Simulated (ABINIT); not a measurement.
# Quasiparticle gap of SrAlSiH (P3m1) in ABINIT, part 2 of 3

Wanted: ground state, empty states, screening and self-energy for SrAlSiH (P3m1).

ABINIT 10.8.3; LDA and many-body steps on it, plane waves. Known limits of the many-body steps: not at the basis limit; no spin-orbit coupling; coarse k mesh.

So far. Step 2 (Ground state): The gap is indirect, with the least direct gap 0.70 eV higher.

### Step 3. Bands along the symmetry lines

Level of this step: DFT, LDA, plane waves, norm-conserving pseudopotentials (ABINIT).

Levels along a band path, at the cheap level, show where the edges lie and whether the meshes to come will hold them.

run.abi

```
acell 3*1.0 Angstrom
rprim 
  4.229390707967 0.000000000008 0.000000000000
  -2.114695353990 3.662759795625 0.000000000000
  0.000000000000 0.000000000000 4.964784000000
ntypat 4
znucl 38 13 14 1
natom 4
typat 1 2 3 4
xred 
  0.000000000000 0.000000000000 0.000185000000
  0.666666666667 0.333333333333 0.460426000000
  0.333333333333 0.666666666667 0.554735000000
  0.666666666667 0.333333333333 0.107654000000
pp_dirpath "pseudos"
pseudos "Sr.upf, Al.upf, Si.upf, H.upf"
ecut 31
iscf -2
irdden 1
kptopt 0
nkpt 75
kpt 
  0.00000000 0.00000000 0.00000000
  0.06250000 0.00000000 0.00000000
  0.12500000 0.00000000 0.00000000
  0.18750000 0.00000000 0.00000000
  0.25000000 0.00000000 0.00000000
  0.31250000 0.00000000 0.00000000
  0.37500000 0.00000000 0.00000000
  0.43750000 0.00000000 0.00000000
  0.50000000 0.00000000 0.00000000
  0.47916667 0.04166667 0.00000000
  0.45833333 0.08333333 0.00000000
  0.43750000 0.12500000 0.00000000
  0.41666666 0.16666666 0.00000000
  0.39583333 0.20833333 0.00000000
  0.37500000 0.25000000 0.00000000
  0.35416666 0.29166666 0.00000000
  0.33333333 0.33333333 0.00000000
  0.29166666 0.29166666 0.00000000
  0.25000000 0.25000000 0.00000000
  0.20833333 0.20833333 0.00000000
  0.16666666 0.16666666 0.00000000
  0.12500000 0.12500000 0.00000000
  0.08333333 0.08333333 0.00000000
  0.04166667 0.04166667 0.00000000
  0.00000000 0.00000000 0.00000000
  0.00000000 0.00000000 0.06250000
  0.00000000 0.00000000 0.12500000
  0.00000000 0.00000000 0.18750000
  0.00000000 0.00000000 0.25000000
  0.00000000 0.00000000 0.31250000
  0.00000000 0.00000000 0.37500000
  0.00000000 0.00000000 0.43750000
  0.00000000 0.00000000 0.50000000
  0.06250000 0.00000000 0.50000000
  0.12500000 0.00000000 0.50000000
  0.18750000 0.00000000 0.50000000
  0.25000000 0.00000000 0.50000000
  0.31250000 0.00000000 0.50000000
  0.37500000 0.00000000 0.50000000
  0.43750000 0.00000000 0.50000000
  0.50000000 0.00000000 0.50000000
  0.47916667 0.04166667 0.50000000
  0.45833333 0.08333333 0.50000000
  0.43750000 0.12500000 0.50000000
  0.41666666 0.16666666 0.50000000
  0.39583333 0.20833333 0.50000000
  0.37500000 0.25000000 0.50000000
  0.35416666 0.29166666 0.50000000
  0.33333333 0.33333333 0.50000000
  0.29166666 0.29166666 0.50000000
  0.25000000 0.25000000 0.50000000
  0.20833333 0.20833333 0.50000000
  0.16666666 0.16666666 0.50000000
  0.12500000 0.12500000 0.50000000
  0.08333333 0.08333333 0.50000000
  0.04166667 0.04166667 0.50000000
  0.00000000 0.00000000 0.50000000
  0.50000000 0.00000000 0.50000000
  0.50000000 0.00000000 0.43750000
  0.50000000 0.00000000 0.37500000
  0.50000000 0.00000000 0.31250000
  0.50000000 0.00000000 0.25000000
  0.50000000 0.00000000 0.18750000
  0.50000000 0.00000000 0.12500000
  0.50000000 0.00000000 0.06250000
  0.50000000 -0.00000000 0.00000000
  0.33333333 0.33333333 0.50000000
  0.33333333 0.33333333 0.43750000
  0.33333333 0.33333333 0.37500000
  0.33333333 0.33333333 0.31250000
  0.33333333 0.33333333 0.25000000
  0.33333333 0.33333333 0.18750000
  0.33333333 0.33333333 0.12500000
  0.33333333 0.33333333 0.06250000
  0.33333333 0.33333333 0.00000000
istwfk *1
nband 16
nbdbuf 2
tolwfr 1e-08
nstep 40
prtwf 0
prtvol 0
indata_prefix "in"
outdata_prefix "out"
tmpdata_prefix "tmp"
```

Run with:

```sh
OMP_NUM_THREADS=1 mpirun -n 4 abinit run.abi > log
```

Numbers of over 12 decimals in the logs are rounded to 6 here.

What it wrote:

```text
.Version 10.8.3 of ABINIT. v10.8.2 released Aug 2026.

 Symmetries : space group P3 m 1 (#156); Bravais hP (primitive hexag.)
[... echo of the input left out ...]
== DATASET  1 ==================================================================
-   mpi_nproc: 4, omp_nthreads: 1 (-1 if OMP is not activated)

--- !DatasetInfo
iteration_state: {dtset: 1, }
dimensions: {natom: 4, nkpt: 75, mband: 16, nsppol: 1, nspinor: 1, nspden: 1, mpw: 4320, }
cutoff_energies: {ecut:  31.0, pawecutdg:  -1.0, }
electrons: {nelect:   1.80000000E+01, charge:   0.00000000E+00, occopt:   1.00000000E+00, tsmear:   1.00000000E-02, }

 Real(R)+Recip(G) space primitive vectors, cartesian coordinates (Bohr,Bohr^-1):
 R(1)=  7.9923901  0.0000000  0.0000000  G(1)=  0.1251190  0.0722375  0.0000000
 R(2)= -3.9961951  6.9216129  0.0000000  G(2)=  0.0000000  0.1444750  0.0000000
 R(3)=  0.0000000  0.0000000  9.3820820  G(3)=  0.0000000  0.0000000  0.1065861
 Unit cell volume ucvol=  5.1901894E+02 bohr^3
 Angles (23,13,12)=  9.00000000E+01  9.00000000E+01  1.20000000E+02 degrees

 getcut: wavevector=  0.0000  0.0000  0.0000  ngfft=  45  45  48
         ecut(hartree)=     31.000   => boxcut(ratio)=   2.04125

--- Pseudopotential description ------------------------------------------------
- Sr Generated using ONCVPSP code by D. R. Hamann
- 38.00000  10.00000  180309                  znucl, zion, pspdat
12 -1012 2 -1 1812                            pspcod,pspxc,lmax,lloc,mmax
     nproj     2     2     2
  pspatm : epsatm=   12.22067766
         --- l  ekb(1:nproj) -->
             0   10.067142    1.054393
             1    7.520551    1.675795
             2    4.085003    0.971115
 pspatm: atomic psp has been read  and splines computed

- Al Generated using ONCVPSP code by D. R. Hamann
- 13.00000   3.00000  180309                  znucl, zion, pspdat
12 -1012 2 -1 1854                            pspcod,pspxc,lmax,lloc,mmax
     nproj     2     2     2
  pspatm : epsatm=    0.57439143
         --- l  ekb(1:nproj) -->
[...]
pspatm: atomic psp has been read  and splines computed

- Si Generated using ONCVPSP code by D. R. Hamann
- 14.00000   4.00000  180309                  znucl, zion, pspdat
12 -1012 2 -1 1510                            pspcod,pspxc,lmax,lloc,mmax
     nproj     2     2     2
  pspatm : epsatm=    6.67003958
         --- l  ekb(1:nproj) -->
[...]
pspatm: atomic psp has been read  and splines computed

- H Generated using ONCVPSP code by D. R. Hamann
-  1.00000   1.00000  180309                  znucl, zion, pspdat
12 -1012 1 -1 1180                            pspcod,pspxc,lmax,lloc,mmax
     nproj     2     1     0
  pspatm : epsatm=    0.35439867
         --- l  ekb(1:nproj) -->
[...]
1   -0.275071
 pspatm: atomic psp has been read  and splines computed

[...]
Non-SCF case, kpt    3 (  0.12500  0.00000  0.00000), residuals and eigenvalues=
[...]
3.4583E-01  3.5533E-01  3.5871E-01  3.8147E-01
[...]
Non-SCF case, kpt   74 (  0.33333  0.33333  0.06250), residuals and eigenvalues=
[...]
Non-SCF case, kpt   75 (  0.33333  0.33333  0.00000), residuals and eigenvalues=
[...]
-1.0823E+00 -4.2701E-01 -4.2562E-01 -4.2470E-01 -4.9983E-02 -2.4538E-02
  7.1957E-02  1.0826E-01  1.7833E-01  2.4193E-01  3.0195E-01  3.4353E-01
[...]
--- !ResultsGS
iteration_state: {dtset: 1, }
comment   : Summary of ground state results
lattice_vectors:
- [  7.9923901,   0.0000000,   0.0000000, ]
- [ -3.9961951,   6.9216129,   0.0000000, ]
- [  0.0000000,   0.0000000,   9.3820820, ]
lattice_lengths: [   7.99239,    7.99239,    9.38208, ]
lattice_angles: [ 90.000,  90.000, 120.000, ] # degrees, (23, 13, 12)
lattice_volume:   5.1901894E+02
convergence: {deltae:  0.000E+00, res2:  0.000E+00, residm:  9.996E-09, diffor:  0.000E+00, }
etotal    :  -4.15405859E+01
entropy   :   0.00000000E+00
fermie    :   2.05492941E-01
cartesian_stress_tensor: null
pressure_GPa: null
xred      :
- [  0.0000E+00,   0.0000E+00,   1.8500E-04, Sr]
- [  6.6667E-01,   3.3333E-01,   4.6043E-01, Al]
- [  3.3333E-01,   6.6667E-01,   5.5473E-01, Si]
- [  6.6667E-01,   3.3333E-01,   1.0765E-01,  H]
cartesian_forces: null
force_length_stats: {min: null, max: null, mean: null, }

 Integrated electronic density in atomic spheres:
 ------------------------------------------------
 Atom  Sphere_radius  Integrated_density
[...]
================================================================================

 ----iterations are completed or convergence reached----

 Mean square residual over all n,k,spin=   56.746E-10; max=  99.962E-10
 reduced coordinates (array xred) for    4 atoms
[...]
0.333333333333      0.666666666667      0.554735000000
       0.666666666667      0.333333333333      0.107654000000

 cartesian coordinates (angstrom) at end:
[...]
3     -4.33e-12     2.441840     2.754139
    4      2.114695     1.220920     0.534479
 length scales=  1.889726125908  1.889726125908  1.889726125908 bohr
              =  1.000000000000  1.000000000000  1.000000000000 angstroms
 prteigrs : about to open file out_EIG
 Eigenvalues (hartree) for nkpt=  75  k points:
 kpt#   1, nband= 16, wtk=  1.00000, kpt=  0.0000  0.0000  0.0000 (reduced coord)
[...]
kpt#   2, nband= 16, wtk=  1.00000, kpt=  0.0625  0.0000  0.0000 (reduced coord)
[...]
kpt#   3, nband= 16, wtk=  1.00000, kpt=  0.1250  0.0000  0.0000 (reduced coord)
[...]
kpt#  74, nband= 16, wtk=  1.00000, kpt=  0.3333  0.3333  0.0625 (reduced coord)
[...]
kpt#  75, nband= 16, wtk=  1.00000, kpt=  0.3333  0.3333  0.0000 (reduced coord)
  -1.08235   -0.42701   -0.42562   -0.42470   -0.04998   -0.02454    0.07196    0.10826
   0.17833    0.24193    0.30195    0.34353    0.37875    0.40871    0.41011    0.41882

== END DATASET(S) ==============================================================
================================================================================

 -outvars: echo values of variables after computation  --------
            nband          16
             nkpt          75
          spgroup         156
 [... the other variables as echoed above ...]

 Calculation completed.
```

Wall time 31 s (4 MPI ranks of Arm Neoverse V2, shared host); peak memory 0.35 GiB; 2 min of CPU time.

Numbers from this step:

```
gap                        : 0.5279 eV
k of the valence top       : 0, 0, 0.5
k of the conduction bottom : 0.5, 0, 0.125
least direct gap           : 1.231 eV
```

The gap is 0.528 eV, −0.005 eV from the run before at this level.

Electronic bands along the path, in eV, zero at the top of the highest filled band:

| point | band 6 | band 7 | band 8 | band 9 | band 10 | band 11 | band 12 | band 13 |
| --- | --- | --- | --- | --- | --- | --- | --- | --- |
| Γ | -4.38 | -1.45 | -0.67 | -0.67 | 1.44 | 2.92 | 2.92 | 4.23 |
| halfway | -4.82 | -2.47 | -1.14 | -1.13 | 1.19 | 2.63 | 3.28 | 3.32 |
| M | -6.29 | -3.15 | -1.50 | -0.70 | 0.53 | 2.07 | 2.72 | 3.00 |
| halfway | -6.22 | -3.26 | -2.37 | -0.68 | 1.02 | 2.28 | 3.01 | 3.96 |
| K | -6.26 | -3.63 | -2.65 | -0.74 | 0.99 | 2.62 | 3.76 | 4.71 |
| halfway | -4.97 | -2.51 | -1.87 | -1.00 | 2.08 | 2.26 | 2.40 | 3.95 |
| Γ | -4.38 | -1.45 | -0.67 | -0.67 | 1.44 | 2.92 | 2.92 | 4.23 |
| halfway | -5.18 | -0.71 | -0.50 | -0.50 | 1.76 | 2.14 | 2.14 | 3.38 |
| A | -5.91 | -0.28 | -0.28 | 0.00 | 1.72 | 1.72 | 1.94 | 2.65 |
| halfway | -5.42 | -2.98 | -1.28 | -0.97 | 1.52 | 3.06 | 3.13 | 4.00 |
| L | -5.64 | -3.98 | -1.82 | -1.54 | 1.29 | 3.05 | 4.38 | 4.70 |
| halfway | -5.78 | -3.89 | -2.47 | -1.38 | 2.40 | 2.67 | 4.56 | 4.58 |
| H | -6.05 | -3.77 | -2.93 | -1.20 | 1.96 | 4.09 | 4.78 | 4.86 |
| halfway | -5.33 | -3.25 | -1.85 | -1.03 | 2.32 | 3.19 | 3.25 | 3.39 |
| A | -5.91 | -0.28 | -0.28 | 0.00 | 1.72 | 1.72 | 1.94 | 2.65 |
| jump to L | -5.64 | -3.98 | -1.82 | -1.54 | 1.29 | 3.05 | 4.38 | 4.70 |
| halfway | -6.01 | -3.53 | -1.67 | -1.11 | 0.64 | 2.67 | 3.61 | 4.01 |
| M | -6.29 | -3.15 | -1.50 | -0.70 | 0.53 | 2.07 | 2.72 | 3.00 |
| jump to H | -6.05 | -3.77 | -2.93 | -1.20 | 1.96 | 4.09 | 4.78 | 4.86 |
| halfway | -6.17 | -3.31 | -3.28 | -1.00 | 2.36 | 2.99 | 3.51 | 4.18 |
| K | -6.26 | -3.63 | -2.65 | -0.74 | 0.99 | 2.62 | 3.76 | 4.71 |

The electronic bands as a text plot (rows in eV, shown from -8.0 to 2.7 only):

```
    2.4 |   ++   ++++++ ++++  +   +++      +   ++++ +++  +   ++
    2.0 | +   ++++     +++++   +++++        +++    ++++   +++
    1.5 |+ +           +    ++++ ++ ++++  +           +        +
    1.1 |   ++    +++++                 ++             +        +
    0.7 |     ++++                                      ++++
    0.2 |                         *                   *
   -0.2 |                       *****               ***
   -0.7 |**   **********   *****   ***             ***    **   **
   -1.1 |* ***          ****  *      **     *******     **  ***
   -1.6 |**   ***        *****      * ******       **  *****
   -2.0 |  *     *      **               **      **
   -2.5 |   *     *******            *     *   **  *
   -2.9 |    **        *                    ***             *  **
   -3.3 |      ***** **               *          **      *** ***
   -3.8 |           *                  **********      **   *   *
   -4.2 |*                 **
   -4.7 | ***            **  **
   -5.1 |    *          *      *      *         ***
   -5.6 |     *       **        *   ** *****   *   **  *
   -6.0 |      *  ** *           ***        ***      ** *** ***
   -6.4 |       **  *                                      *   **
   -6.9 |          **                        *              *****
   -7.3 |       ***  *                   **** **       *****
   -7.8 |     **      *                **       *
         Γ      M   K       Γ     A      L   H       A|L  M|H   K
```

### Step 4. Empty states on the mesh, 3×3×2 mesh, 112 bands

The sums over transitions need many empty states on a uniform mesh; this step solves for them.

run.abi

```
acell 3*1.0 Angstrom
rprim 
  4.229390707967 0.000000000008 0.000000000000
  -2.114695353990 3.662759795625 0.000000000000
  0.000000000000 0.000000000000 4.964784000000
ntypat 4
znucl 38 13 14 1
natom 4
typat 1 2 3 4
xred 
  0.000000000000 0.000000000000 0.000185000000
  0.666666666667 0.333333333333 0.460426000000
  0.333333333333 0.666666666667 0.554735000000
  0.666666666667 0.333333333333 0.107654000000
pp_dirpath "pseudos"
pseudos "Sr.upf, Al.upf, Si.upf, H.upf"
ecut 31
ngkpt 3 3 2
nshiftk 1
shiftk 0 0 0
kptopt 1
chksymbreak 0
iscf -2
irdden 1
istwfk *1
nband 112
nbdbuf 10
tolwfr 1e-09
nstep 60
prtvol 0
indata_prefix "in"
outdata_prefix "out"
tmpdata_prefix "tmp"
```

What it wrote:

```text
.Version 10.8.3 of ABINIT. v10.8.2 released Aug 2026.

 Symmetries : space group P3 m 1 (#156); Bravais hP (primitive hexag.)
[... echo of the input left out ...]
== DATASET  1 ==================================================================
-   mpi_nproc: 4, omp_nthreads: 1 (-1 if OMP is not activated)

--- !DatasetInfo
iteration_state: {dtset: 1, }
dimensions: {natom: 4, nkpt: 6, mband: 112, nsppol: 1, nspinor: 1, nspden: 1, mpw: 4308, }
cutoff_energies: {ecut:  31.0, pawecutdg:  -1.0, }
electrons: {nelect:   1.80000000E+01, charge:   0.00000000E+00, occopt:   1.00000000E+00, tsmear:   1.00000000E-02, }

 Real(R)+Recip(G) space primitive vectors, cartesian coordinates (Bohr,Bohr^-1):
 R(1)=  7.9923901  0.0000000  0.0000000  G(1)=  0.1251190  0.0722375  0.0000000
 R(2)= -3.9961951  6.9216129  0.0000000  G(2)=  0.0000000  0.1444750  0.0000000
 R(3)=  0.0000000  0.0000000  9.3820820  G(3)=  0.0000000  0.0000000  0.1065861
 Unit cell volume ucvol=  5.1901894E+02 bohr^3
 Angles (23,13,12)=  9.00000000E+01  9.00000000E+01  1.20000000E+02 degrees

 getcut: wavevector=  0.0000  0.0000  0.0000  ngfft=  45  45  48
         ecut(hartree)=     31.000   => boxcut(ratio)=   2.04125

--- Pseudopotential description ------------------------------------------------
- Sr Generated using ONCVPSP code by D. R. Hamann
- 38.00000  10.00000  180309                  znucl, zion, pspdat
12 -1012 2 -1 1812                            pspcod,pspxc,lmax,lloc,mmax
     nproj     2     2     2
  pspatm : epsatm=   12.22067766
         --- l  ekb(1:nproj) -->
             0   10.067142    1.054393
             1    7.520551    1.675795
             2    4.085003    0.971115
 pspatm: atomic psp has been read  and splines computed

- Al Generated using ONCVPSP code by D. R. Hamann
- 13.00000   3.00000  180309                  znucl, zion, pspdat
12 -1012 2 -1 1854                            pspcod,pspxc,lmax,lloc,mmax
     nproj     2     2     2
  pspatm : epsatm=    0.57439143
         --- l  ekb(1:nproj) -->
[...]
pspatm: atomic psp has been read  and splines computed

- Si Generated using ONCVPSP code by D. R. Hamann
- 14.00000   4.00000  180309                  znucl, zion, pspdat
12 -1012 2 -1 1510                            pspcod,pspxc,lmax,lloc,mmax
     nproj     2     2     2
  pspatm : epsatm=    6.67003958
         --- l  ekb(1:nproj) -->
[...]
pspatm: atomic psp has been read  and splines computed

- H Generated using ONCVPSP code by D. R. Hamann
-  1.00000   1.00000  180309                  znucl, zion, pspdat
12 -1012 1 -1 1180                            pspcod,pspxc,lmax,lloc,mmax
     nproj     2     1     0
  pspatm : epsatm=    0.35439867
         --- l  ekb(1:nproj) -->
[...]
1   -0.275071
 pspatm: atomic psp has been read  and splines computed

[...]
Non-SCF case, kpt    1 (  0.00000  0.00000  0.00000), residuals and eigenvalues=
  2.71E-10  6.46E-10  1.93E-10  5.03E-10  5.82E-10  4.53E-10  4.44E-10  1.89E-10
  7.90E-10  6.55E-10  3.30E-10  6.01E-10  3.66E-10  9.88E-10  7.05E-11  1.80E-10
  6.32E-10  3.35E-10  4.66E-10  1.46E-10  5.27E-10  4.91E-10  2.04E-10  4.25E-10
[...]
-1.0829E+00 -4.2642E-01 -4.2016E-01 -4.2016E-01 -1.3861E-01  4.4480E-02
  1.5218E-01  1.8095E-01  1.8095E-01  2.5842E-01  3.1265E-01  3.1265E-01
  3.6083E-01  3.6083E-01  3.7190E-01  3.7190E-01  3.7408E-01  3.9889E-01
[...]
2.1698E+00  2.2407E+00  2.2407E+00  2.2557E+00  2.2758E+00  2.2758E+00
  2.3039E+00  2.3039E+00  2.3050E+00  2.3353E+00  2.3421E+00  2.3421E+00
  2.3720E+00  2.3720E+00  2.3876E+00  2.3888E+00
 prteigrs : prtvol=0 or 1, do not print more k-points.

--- !ResultsGS
iteration_state: {dtset: 1, }
comment   : Summary of ground state results
lattice_vectors:
- [  7.9923901,   0.0000000,   0.0000000, ]
- [ -3.9961951,   6.9216129,   0.0000000, ]
- [  0.0000000,   0.0000000,   9.3820820, ]
lattice_lengths: [   7.99239,    7.99239,    9.38208, ]
lattice_angles: [ 90.000,  90.000, 120.000, ] # degrees, (23, 13, 12)
lattice_volume:   5.1901894E+02
convergence: {deltae:  0.000E+00, res2:  0.000E+00, residm:  9.964E-10, diffor:  0.000E+00, }
etotal    :  -4.15405859E+01
entropy   :   0.00000000E+00
fermie    :   2.05492941E-01
cartesian_stress_tensor: null
pressure_GPa: null
xred      :
- [  0.0000E+00,   0.0000E+00,   1.8500E-04, Sr]
- [  6.6667E-01,   3.3333E-01,   4.6043E-01, Al]
- [  3.3333E-01,   6.6667E-01,   5.5473E-01, Si]
- [  6.6667E-01,   3.3333E-01,   1.0765E-01,  H]
cartesian_forces: null
force_length_stats: {min: null, max: null, mean: null, }

 Integrated electronic density in atomic spheres:
 ------------------------------------------------
 Atom  Sphere_radius  Integrated_density
[...]
================================================================================

 ----iterations are completed or convergence reached----

 Mean square residual over all n,k,spin=   46.518E-11; max=  99.638E-11
 reduced coordinates (array xred) for    4 atoms
[...]
0.333333333333      0.666666666667      0.554735000000
       0.666666666667      0.333333333333      0.107654000000

 cartesian coordinates (angstrom) at end:
    1      0.000000     0.000000     0.000918485
    2      2.114695     1.220920     2.285916
    3     -4.33e-12     2.441840     2.754139
    4      2.114695     1.220920     0.534479
 length scales=  1.889726125908  1.889726125908  1.889726125908 bohr
              =  1.000000000000  1.000000000000  1.000000000000 angstroms
 prteigrs : about to open file out_EIG
 Eigenvalues (hartree) for nkpt=   6  k points:
 kpt#   1, nband=112, wtk=  0.05556, kpt=  0.0000  0.0000  0.0000 (reduced coord)
[...]
2.16984    2.24070    2.24070    2.25574    2.27579    2.27579    2.30386    2.30386
   2.30505    2.33532    2.34209    2.34209    2.37198    2.37199    2.38764    2.38877
 prteigrs : prtvol=0 or 1, do not print more k-points.

== END DATASET(S) ==============================================================
================================================================================

 -outvars: echo values of variables after computation  --------
            nband         112
             nkpt           6
          spgroup         156
 [... the other variables as echoed above ...]

 Calculation completed.
```

It took 30 s on 4 MPI ranks; peak memory 0.33 GiB.

This step gave:

* gap: 0.8991 eV
* k of the valence top: 0, 0, 0.5
* k of the conduction bottom: 0.3333, 0, 0
* least direct gap: 1.724 eV
* k points computed: 6
* lowest point of the top converged band, above the valence top: 55.2625 eV

On this mesh the gap is 0.899 eV. The earlier step found 0.533 eV, so this mesh misses an edge.

(Continued in part 3 of 3.)

[Paths, hosts, dates, memory and timing lines, banners, echoed tables and standing remarks are left out of the program output.]

[Logs are printed without paths, hosts, clocks, repeated set-up lines and the standing remarks that a program may print on its own settings, such as how far it seeks lower states.]

[Runs of the session that timed out or met a known fault of the program may be left out.]

[Hosts, paths, dates, database ids (printed as entryN), source tags and the programs' standing remarks are cut or masked in the printed files.]

[G0W0 gaps are taken among the corrected bands and points alone; a level outside them can change the order at an edge.]

[Where the unnamed code stands beside ABINIT at settings called matched, ABINIT's density can come from a denser mesh and the files from another edition; pairs whose starting gaps differed by over 0.03 eV were left out, so agreement reads better than it is.]
